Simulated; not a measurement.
Entries from a set of simulations; values are calculated unless marked as measured. Some values are withheld and marked by numbers in brackets.

**Optical response of KTaCl3 (model structure)**

It takes space group Pm-3m (No. 221, cubic). Conventional cell: a = 4.967 Å, b = 4.967 Å, c = 4.967 Å, α = 90.00°, β = 90.00°, γ = 90.00°. Ta has 6 Cl at 2.48 Å nearest. Nearest to K lie 12 Cl at 3.51 Å. Cl has 2 Ta at 2.48 Å and 4 K at 3.51 Å nearest. All F replaced by Cl and V replaced by Ta in the Pm-3m structure of KVF3. Farther neighbours and most contacts between anions are not listed.

```
Ta K Cl
1.0
     4.96725    0.00000    0.00000
     0.00000    4.96725    0.00000
     0.00000    0.00000    4.96725
Ta K Cl
1 1 3
Direct
  0.50000 0.50000 0.50000
  0.00000 0.00000 0.00000
  0.50000 0.00000 0.50000
  0.00000 0.50000 0.50000
  0.50000 0.50000 0.00000
```

```
method                                                                : DFT, PBE, plane-wave PAW, default files, scalar-relativistic, independent-particle optical response without local fields
program                                                               : unnamed code
settings                                                              : response mesh 7×7×7, line width 0.15 eV, carrier damping 0.1 eV, cutoff 420 eV, Fermi-Dirac occupations, smearing width 0.1 eV, geometry relaxed
cost                                                                  : 1 run, 2.3 min in all on 2 threads of AMD EPYC 7R43, shared host (the runs of this entry)
notes                                                                 : The structure was built from a prototype and need not be the compound’s stable phase. The program’s warnings: optics on partly filled bands. The Fermi-Dirac width of 0.1 eV acts as an electron temperature of 1200 K in the carriers’ term. In the base run ε includes the program’s bounded estimate of what the bands above those summed add. The run has no spin polarisation; magnetic order or correlation, untested here, could change the spectrum. Spin-orbit coupling is left out although heavy atoms are present.
main peak of the optical conductivity above 1 eV, first axis          : 7.70 eV
Drude plasma energy, first axis                                       : 4.26 eV
centre of weight of the strongest loss peak in the window, first axis : [1]
```

Fill in the bracketed values.

[1] centre of weight of the strongest loss peak in the window, first axis (KTaCl3 (model structure)): 2.17 eV. Along x the bare Drude plasma energy is 4.3 eV; Re ε first rises through zero at 2.17 eV, far lower, because interband transitions screen the carriers.

[Logs are printed without paths, hosts, clocks, repeated set-up lines and the standing remarks that a program may print on its own settings, such as how far it seeks lower states.]

[Hosts, paths, dates, database ids (printed as entryN), source tags and the programs' standing remarks are cut or masked in the printed files.]
